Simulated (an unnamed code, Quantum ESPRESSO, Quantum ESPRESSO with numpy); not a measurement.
# BAs: band edges in two programs, part 3 of 5

Wanted: the same band-edge quantities of BAs from two programs at one cell.

Quantum ESPRESSO 7.5 and the unnamed code; DFT LDA, scalar-relativistic, plane waves, GBRV ultrasoft pseudopotentials (the session's first sound run).

So far, gap on the ground-state mesh (eV): step 2 (ground state, Quantum ESPRESSO) 1.08.

**5. Transport from the interpolated bands, Quantum ESPRESSO**

The bands are interpolated by star functions and summed on a fine mesh. With rigid bands and one relaxation time τ, the Seebeck coefficient is free of τ and the conductivities scale with it.

This step: DFT LDA, scalar-relativistic, plane waves, GBRV ultrasoft pseudopotentials (Quantum ESPRESSO with numpy post-processing).

This step gave:

```yaml
hole_density_of_states_mass_at_300_k: 0.661 m_e, all valleys
electron_density_of_states_mass_at_300_k: 1.13 m_e, all valleys; rough where light
gap_used: 1.043 eV
```

Mean of the diagonal. The Seebeck coefficient by n-type doping:

```
n-type doping (cm^-3)  300 K (μV/K)  600 K (μV/K)  900 K (μV/K)
               1.0e17          -716          -830          -284
               1.0e18          -518          -633          -670
               3.0e18          -424          -539          -610
               1.0e19          -322          -436          -512
               3.0e19          -234          -344          -418
               1.0e20          -149          -249          -319
               3.0e20         -92.9          -174          -236
               1.0e21         -60.5          -116          -158
```

Mean of the diagonal. The Seebeck coefficient by p-type doping:

```
p-type doping (cm^-3)  300 K (μV/K)  600 K (μV/K)  900 K (μV/K)
               1.0e17           633           721           149
               1.0e18           435           524           542
               3.0e18           341           430           481
               1.0e19           241           328           383
               3.0e19           156           238           291
               1.0e20          84.2           148           196
               3.0e20          43.6          85.2           124
               1.0e21          26.5          50.5          73.8
```

The hot, lightly doped rows show conduction by both carriers. Its onset is set by the gap, which a semilocal level does not get right.

Settings: bands on 24×24×10 points, 2291 star functions (5 a point), sums on 132×132×70; no shift of the gap.

**6. Deformation potentials, Quantum ESPRESSO**

Levels of different cells share no zero. Differences between bands need none; single edges are taken against the potential at the nuclei.

This step gave:

* modulus for uniform scaling (Voigt): 148.3 GPa
* conduction volume potential: 2.081 eV, from the electrostatic potential at the nuclei
* valence volume potential: 0.977 eV, from the electrostatic potential at the nuclei
* longitudinal constants: 345.4, 345.4, 391.2 GPa, along x, y and z of the run's Cartesian frame, ions relaxed
* effective acoustic potentials: 9.12, 3.85 eV, electrons and holes, as the scattering model takes them: the volume part, with a shear part where a uniaxial potential or b and d were obtained; below cubic symmetry the r.m.s. over the strain directions that were run, each counted once
* bulk modulus: 148.2 GPa
* volume deformation potential of the gap: 1.104 eV, dE_gap/dlnV
* pressure coefficient of the gap: -7.1 meV/GPa

Central differences at +-0.01; hydro per unit volume strain; mean over a degenerate set; potential at the nuclei: smooth potential under a Gaussian of 0.2 Å, mean over atoms; neither reference gives absolute potentials. Deformation, by row:

```
strain        band  point  kx (Å⁻¹)  ky (Å⁻¹)  kz (Å⁻¹)  dE/d(strain), from the electrostatic potential at the nuclei (eV)  the same from the deepest semicore band (eV)  lowest branch less the mean (eV)  highest branch less the mean (eV)
 hydro  conduction      M     -0.94     0.543         0                                                              2.081                                             -                                 -                                  -
 hydro  conduction      K    -1.254         0         0                                                              5.052                                             -                                 -                                  -
 hydro     valence      Γ         0         0         0                                                              0.977                                             -                                 0                                  0
    xx  conduction      M     -0.94     0.543         0                                                              4.092                                             -                                 -                                  -
    xx  conduction      M         0    -1.086         0                                                             -13.45                                             -                                 -                                  -
    xx  conduction      K    -1.254         0         0                                                              6.693                                             -                                 -                                  -
    xx     valence      Γ         0         0         0                                                              0.011                                             -                            -4.631                              4.631
    zz  conduction      M     -0.94     0.543         0                                                              9.737                                             -                                 -                                  -
    zz  conduction      K    -1.254         0         0                                                              1.809                                             -                                 -                                  -
    zz     valence      Γ         0         0         0                                                              2.857                                             -                                 0                                  0
```

One per cent more volume, by uniform scaling, moves the gap of 1.04 eV by +11 meV.

**7. Zone-centre phonons and dielectric response, Quantum ESPRESSO**

Polar scattering is set by the two dielectric constants and the longitudinal optical modes, which linear response at the zone centre gives.

This step: DFT LDA, scalar-relativistic, plane waves, GBRV ultrasoft pseudopotentials (Quantum ESPRESSO 7.5).

Contents of ph.in:

```
phonons
&INPUTPH
  prefix = 'x'
  outdir = './tmp'
  fildyn = 'g.dyn'
  tr2_ph = 1.0d-16
  epsil  = .true.
/
0.000000000 0.000000000 0.000000000
```

Contents of scf.in:

```
&CONTROL
  calculation = 'scf'
  prefix      = 'x'
  outdir      = './tmp'
  pseudo_dir  = './pseudo'
  tprnfor     = .true.
  tstress     = .true.
/
&SYSTEM
  ibrav       = 0
  nat         = 4
  ntyp        = 2
  ecutwfc     = 40.0
  ecutrho     = 240.0
  occupations = 'fixed'
  nbnd        = 10
/
&ELECTRONS
  conv_thr         = 1.0d-12
  mixing_beta      = 0.7
  electron_maxstep = 100
/
ATOMIC_SPECIES
 B      10.8100  B.upf
 As     74.9216  As.upf
CELL_PARAMETERS angstrom
     3.340624229    0.000000000    0.000000000
    -1.670312115    2.893065447    0.000000000
     0.000000000    0.000000000    5.531452361
ATOMIC_POSITIONS crystal
 B      0.333333333   0.666666667   0.374548370
 B      0.666666667   0.333333333   0.874548370
 As     0.333333333   0.666666667   0.000450630
 As     0.666666667   0.333333333   0.500450630
K_POINTS automatic
 9 9 4 0 0 0
```

The run is started by

```bash
OMP_NUM_THREADS=1 mpirun -n 4 ph.x -nk 4 -in ph.in > ph.out
```

The log of the run:

```text
[banner, memory and clock lines left out]
Program PHONON v.7.5

     ./tmp/x.save/

     IMPORTANT: XC functional enforced from input :
     Exchange-correlation= PZ
                           (   1   1   0   0   0   0   0)
     Any further DFT definition will be discarded
     Please, verify this is what you really want

     G-vector sticks info

     Reading collected, re-writing distributed wavefunctions in ./tmp/

     Number and degeneracy of irreps per q-point
       N         xq(1)         xq(2)         xq(3)   N irreps
       1   0.000000000   0.000000000   0.000000000       8
        1   1   1   1   2   2   2   2

     Calculation of q =    0.0000000   0.0000000   0.0000000

     phonons

     bravais-lattice index     =            0
     lattice parameter (alat)  =       6.3129  a.u.
     unit-cell volume          =     360.7627 (a.u.)^3
     number of atoms/cell      =            4
     number of atomic types    =            2
     kinetic-energy cut-off    =      40.0000  Ry
     charge density cut-off    =     240.0000  Ry
     convergence threshold     =      1.0E-16
     beta                      =       0.7000
     number of iterations used =            4
     Exchange-correlation= PZ
                           (   1   1   0   0   0   0   0)

     celldm(1)=    6.31286  celldm(2)=    0.00000  celldm(3)=    0.00000
     celldm(4)=    0.00000  celldm(5)=    0.00000  celldm(6)=    0.00000

     crystal axes: (cart. coord. in units of alat)
               a(1) = (  1.0000  0.0000  0.0000 )
               a(2) = ( -0.5000  0.8660  0.0000 )
               a(3) = (  0.0000  0.0000  1.6558 )

     reciprocal axes: (cart. coord. in units 2 pi/alat)
               b(1) = (  1.0000  0.5774 -0.0000 )
               b(2) = (  0.0000  1.1547  0.0000 )
               b(3) = (  0.0000 -0.0000  0.6039 )

     Atoms inside the unit cell:

     Cartesian axes

     site n.  atom      mass           positions (alat units)
        1  B      10.8100   tau(    1) = (   -0.00000    0.57735    0.62018  )
        2  B      10.8100   tau(    2) = (    0.50000    0.28868    1.44809  )
        3  As     74.9216   tau(    3) = (   -0.00000    0.57735    0.00075  )
        4  As     74.9216   tau(    4) = (    0.50000    0.28868    0.82865  )

     Computing dynamical matrix for
                    q = (   0.0000000   0.0000000   0.0000000 )

     13 Sym.Ops. (with q -> -q+G )

     G cutoff =  242.2727  (  22647 G-vectors)     FFT grid: ( 32, 32, 54)
     G cutoff =  161.5151  (  12325 G-vectors)  smooth grid: ( 25, 25, 48)
     number of k points=    36
                       cart. coord. in units 2pi/alat
        k(    1) = (   0.0000000   0.0000000   0.0000000), wk =   0.0061728
        k(    2) = (   0.0000000   0.0000000   0.1509831), wk =   0.0123457
        k(    3) = (   0.0000000   0.0000000  -0.3019663), wk =   0.0061728
        k(    4) = (   0.0000000   0.1283001   0.0000000), wk =   0.0370370
        k(    5) = (   0.0000000   0.1283001   0.1509831), wk =   0.0740741
        k(    6) = (   0.0000000   0.1283001  -0.3019663), wk =   0.0370370
        k(    7) = (   0.0000000   0.2566001   0.0000000), wk =   0.0370370
        k(    8) = (   0.0000000   0.2566001   0.1509831), wk =   0.0740741
        k(    9) = (   0.0000000   0.2566001  -0.3019663), wk =   0.0370370
        k(   10) = (   0.0000000   0.3849002   0.0000000), wk =   0.0370370
        k(   11) = (   0.0000000   0.3849002   0.1509831), wk =   0.0740741
        k(   12) = (   0.0000000   0.3849002  -0.3019663), wk =   0.0370370
        k(   13) = (   0.0000000   0.5132002   0.0000000), wk =   0.0370370
        k(   14) = (   0.0000000   0.5132002   0.1509831), wk =   0.0740741
        k(   15) = (   0.0000000   0.5132002  -0.3019663), wk =   0.0370370
        k(   16) = (   0.1111111   0.1924501   0.0000000), wk =   0.0370370
[...]
k(   29) = (   0.2222222   0.3849002   0.1509831), wk =   0.0740741
        k(   30) = (   0.2222222   0.3849002  -0.3019663), wk =   0.0370370
        k(   31) = (   0.2222222   0.5132002   0.0000000), wk =   0.0740741
        k(   32) = (   0.2222222   0.5132002   0.1509831), wk =   0.1481481
        k(   33) = (   0.2222222   0.5132002  -0.3019663), wk =   0.0740741
        k(   34) = (   0.3333333   0.5773503   0.0000000), wk =   0.0123457
        k(   35) = (   0.3333333   0.5773503   0.1509831), wk =   0.0246914
        k(   36) = (   0.3333333   0.5773503  -0.3019663), wk =   0.0123457

     PseudoPot. # 1 for B  read from file:
     ./pseudo/B.upf
     Pseudo is Ultrasoft + core correction, Zval =  3.0
     Using radial grid of  781 points,  4 beta functions with:
                l(1) =   0
                l(2) =   0
                l(3) =   1
                l(4) =   1
     Q(r) pseudized with  8 coefficients,  rinner =    1.100   1.100   1.100

     PseudoPot. # 2 for As read from file:
     ./pseudo/As.upf
     Pseudo is Ultrasoft + core correction, Zval =  5.0
     Using radial grid of  875 points,  6 beta functions with:
                l(1) =   0
                l(2) =   0
                l(3) =   1
                l(4) =   1
                l(5) =   2
                l(6) =   2
     Q(r) pseudized with  8 coefficients,  rinner =    1.300   1.300   1.300
                                                       1.300   1.300

     Mode symmetry, C_6v (6mm)  point group:

     Electric field:
     Dielectric constant
     Born effective charges as d Force / d E

     Atomic displacements:
     There are    8 irreducible representations

     Representation     1      1 modes -  To be done

     Representation     2      1 modes -  To be done

     Representation     3      1 modes -  To be done

     Representation     4      1 modes -  To be done

     Representation     5      2 modes -  To be done

     Representation     6      2 modes -  To be done

     Representation     7      2 modes -  To be done

     Representation     8      2 modes -  To be done

     Alpha used in Ewald sum =   2.4000

     Electric Fields Calculation

      thresh= 1.000E-02 alpha_mix =  0.700 |ddv_scf|^2 =  1.563E-07

      thresh= 3.953E-05 alpha_mix =  0.700 |ddv_scf|^2 =  2.625E-09

      thresh= 5.124E-06 alpha_mix =  0.700 |ddv_scf|^2 =  2.771E-10

      thresh= 1.665E-06 alpha_mix =  0.700 |ddv_scf|^2 =  4.955E-11

      thresh= 7.039E-07 alpha_mix =  0.700 |ddv_scf|^2 =  9.745E-14

      thresh= 3.122E-08 alpha_mix =  0.700 |ddv_scf|^2 =  2.497E-15

      thresh= 4.997E-09 alpha_mix =  0.700 |ddv_scf|^2 =  1.237E-17

     End of electric fields calculation

          Dielectric constant in cartesian axis

          (       9.529168803       0.000000001       0.000000000 )
[...]
atom    4  As    Mean Z*:        0.54506
      Ex  (        0.53097       -0.00000        0.00000 )
      Ey  (       -0.00000        0.53097        0.00000 )
      Ez  (        0.00000        0.00000        0.57326 )

          Effective charges Sum: Mean:       -0.03465
             -0.07557       -0.00000       -0.00000
             -0.00000       -0.07557       -0.00000
             -0.00000       -0.00000        0.04717

          Effective charges (d Force / dE) in cartesian axis with asr applied:
           atom    1  B     Mean Z*:       -0.55373
      E*x (       -0.54986        0.00000        0.00000 )
      E*y (        0.00000       -0.54986        0.00000 )
      E*z (       -0.00000       -0.00000       -0.56147 )
           atom    2  B     Mean Z*:       -0.55373
      E*x (       -0.54986        0.00000        0.00000 )
      E*y (        0.00000       -0.54986        0.00000 )
      E*z (        0.00000        0.00000       -0.56147 )
           atom    3  As    Mean Z*:        0.55373
      E*x (        0.54986       -0.00000       -0.00000 )
      E*y (       -0.00000        0.54986       -0.00000 )
      E*z (       -0.00000       -0.00000        0.56147 )
           atom    4  As    Mean Z*:        0.55373
      E*x (        0.54986       -0.00000        0.00000 )
      E*y (       -0.00000        0.54986        0.00000 )
      E*z (        0.00000        0.00000        0.56147 )

     Representation #   1 mode #   1

     Self-consistent Calculation

      thresh= 1.000E-02 alpha_mix =  0.700 |ddv_scf|^2 =  2.647E-07

      thresh= 5.145E-05 alpha_mix =  0.700 |ddv_scf|^2 =  1.852E-08

      thresh= 1.361E-05 alpha_mix =  0.700 |ddv_scf|^2 =  6.807E-10

      thresh= 2.609E-06 alpha_mix =  0.700 |ddv_scf|^2 =  2.462E-11

      thresh= 4.962E-07 alpha_mix =  0.700 |ddv_scf|^2 =  3.085E-13

      thresh= 5.554E-08 alpha_mix =  0.700 |ddv_scf|^2 =  1.691E-15

      thresh= 4.113E-09 alpha_mix =  0.700 |ddv_scf|^2 =  5.774E-17

     End of self-consistent calculation

     Convergence has been achieved

     Representation #   2 mode #   2

     Self-consistent Calculation

      thresh= 1.000E-02 alpha_mix =  0.700 |ddv_scf|^2 =  1.488E-07

      thresh= 3.858E-05 alpha_mix =  0.700 |ddv_scf|^2 =  2.670E-09

[...]
End of self-consistent calculation

     Convergence has been achieved

     Representation #   3 mode #   3

     Self-consistent Calculation

[...]
End of self-consistent calculation

     Convergence has been achieved

     Representation #   4 mode #   4

     Self-consistent Calculation

[...]
End of self-consistent calculation

     Convergence has been achieved

     Representation #   5 modes #   5   6

     Self-consistent Calculation

[...]
End of self-consistent calculation

     Convergence has been achieved

     Representation #   6 modes #   7   8

     Self-consistent Calculation

[...]
End of self-consistent calculation

     Convergence has been achieved

     Representation #   7 modes #   9  10

     Self-consistent Calculation

[...]
thresh= 4.652E-09 alpha_mix =  0.700 |ddv_scf|^2 =  2.242E-17

     End of self-consistent calculation

     Convergence has been achieved

     Representation #   8 modes #  11  12

     Self-consistent Calculation

      thresh= 1.000E-02 alpha_mix =  0.700 |ddv_scf|^2 =  7.599E-08

      thresh= 2.757E-05 alpha_mix =  0.700 |ddv_scf|^2 =  4.565E-09

      thresh= 6.757E-06 alpha_mix =  0.700 |ddv_scf|^2 =  6.397E-11

      thresh= 7.998E-07 alpha_mix =  0.700 |ddv_scf|^2 =  6.382E-13

      thresh= 7.989E-08 alpha_mix =  0.700 |ddv_scf|^2 =  1.197E-14

      thresh= 1.094E-08 alpha_mix =  0.700 |ddv_scf|^2 =  1.440E-16

      thresh= 1.200E-09 alpha_mix =  0.700 |ddv_scf|^2 =  1.550E-18

     End of self-consistent calculation

     Convergence has been achieved

     Number of q in the star =    1
     List of q in the star:
          1   0.000000000   0.000000000   0.000000000

          Dielectric constant in cartesian axis

          (       9.529168803       0.000000001       0.000000000 )
          (       0.000000001       9.529168802       0.000000000 )
          (       0.000000000       0.000000000       9.827103084 )

          Effective charges (d Force / dE) in cartesian axis without acoustic sum rule applied (asr)

           atom    1  B     Mean Z*:       -0.56239
      Ex  (       -0.56875       -0.00000        0.00000 )
      Ey  (       -0.00000       -0.56875       -0.00000 )
      Ez  (       -0.00000       -0.00000       -0.54968 )
           atom    2  B     Mean Z*:       -0.56239
      Ex  (       -0.56875       -0.00000        0.00000 )
      Ey  (       -0.00000       -0.56875       -0.00000 )
      Ez  (        0.00000        0.00000       -0.54968 )
           atom    3  As    Mean Z*:        0.54506
      Ex  (        0.53097       -0.00000       -0.00000 )
      Ey  (       -0.00000        0.53097       -0.00000 )
      Ez  (       -0.00000       -0.00000        0.57326 )
           atom    4  As    Mean Z*:        0.54506
      Ex  (        0.53097       -0.00000        0.00000 )
      Ey  (       -0.00000        0.53097        0.00000 )
      Ez  (        0.00000        0.00000        0.57326 )

          Effective charges Sum: Mean:       -0.03465
             -0.07557       -0.00000       -0.00000
             -0.00000       -0.07557       -0.00000
             -0.00000       -0.00000        0.04717

          Effective charges (d Force / dE) in cartesian axis with asr applied:
           atom    1  B     Mean Z*:       -0.55373
      E*x (       -0.54986        0.00000        0.00000 )
      E*y (        0.00000       -0.54986        0.00000 )
      E*z (       -0.00000       -0.00000       -0.56147 )
           atom    2  B     Mean Z*:       -0.55373
      E*x (       -0.54986        0.00000        0.00000 )
      E*y (        0.00000       -0.54986        0.00000 )
      E*z (        0.00000        0.00000       -0.56147 )
           atom    3  As    Mean Z*:        0.55373
      E*x (        0.54986       -0.00000       -0.00000 )
      E*y (       -0.00000        0.54986       -0.00000 )
      E*z (       -0.00000       -0.00000        0.56147 )
           atom    4  As    Mean Z*:        0.55373
      E*x (        0.54986       -0.00000        0.00000 )
      E*y (       -0.00000        0.54986        0.00000 )
      E*z (        0.00000        0.00000        0.56147 )

     Diagonalizing the dynamical matrix

     q = (    0.000000000   0.000000000   0.000000000 )

 **************************************************************************
     freq (    1) =      -0.243284 [THz] =      -8.115073 [cm-1]
     freq (    2) =      -0.172996 [THz] =      -5.770524 [cm-1]
     freq (    3) =      -0.172996 [THz] =      -5.770524 [cm-1]
     freq (    4) =       3.965499 [THz] =     132.274799 [cm-1]
     freq (    5) =       3.965499 [THz] =     132.274799 [cm-1]
     freq (    6) =       9.424908 [THz] =     314.381107 [cm-1]
     freq (    7) =      20.208363 [THz] =     674.078431 [cm-1]
     freq (    8) =      20.208363 [THz] =     674.078431 [cm-1]
     freq (    9) =      20.823218 [THz] =     694.587795 [cm-1]
     freq (   10) =      21.004173 [THz] =     700.623795 [cm-1]
     freq (   11) =      21.004173 [THz] =     700.623795 [cm-1]
     freq (   12) =      21.378590 [THz] =     713.113008 [cm-1]
 **************************************************************************

     Mode symmetry, C_6v (6mm)  point group:

     freq (   1-   1) =         -8.1  [cm-1]   --> A_1             I+R
     freq (   2-   3) =         -5.8  [cm-1]   --> E_1             I+R
     freq (   4-   5) =        132.3  [cm-1]   --> E_2             R
     freq (   6-   6) =        314.4  [cm-1]   --> B_1
     freq (   7-   8) =        674.1  [cm-1]   --> E_2             R
     freq (   9-   9) =        694.6  [cm-1]   --> A_1             I+R
     freq (  10-  11) =        700.6  [cm-1]   --> E_1             I+R
     freq (  12-  12) =        713.1  [cm-1]   --> B_1
```

ε∞:

```
9.53 0.00 0.00
0.00 9.53 0.00
0.00 0.00 9.83
```

[end of part 3 of 5]

[Launcher and loader lines and one remark on files are left out of these logs.]

[Logs are printed without paths, hosts, clocks, repeated set-up lines and the standing remarks that a program may print on its own settings, such as how far it seeks lower states.]

[Hosts, paths, dates, database ids (printed as entryN), source tags and the programs' standing remarks are cut or masked in the printed files.]
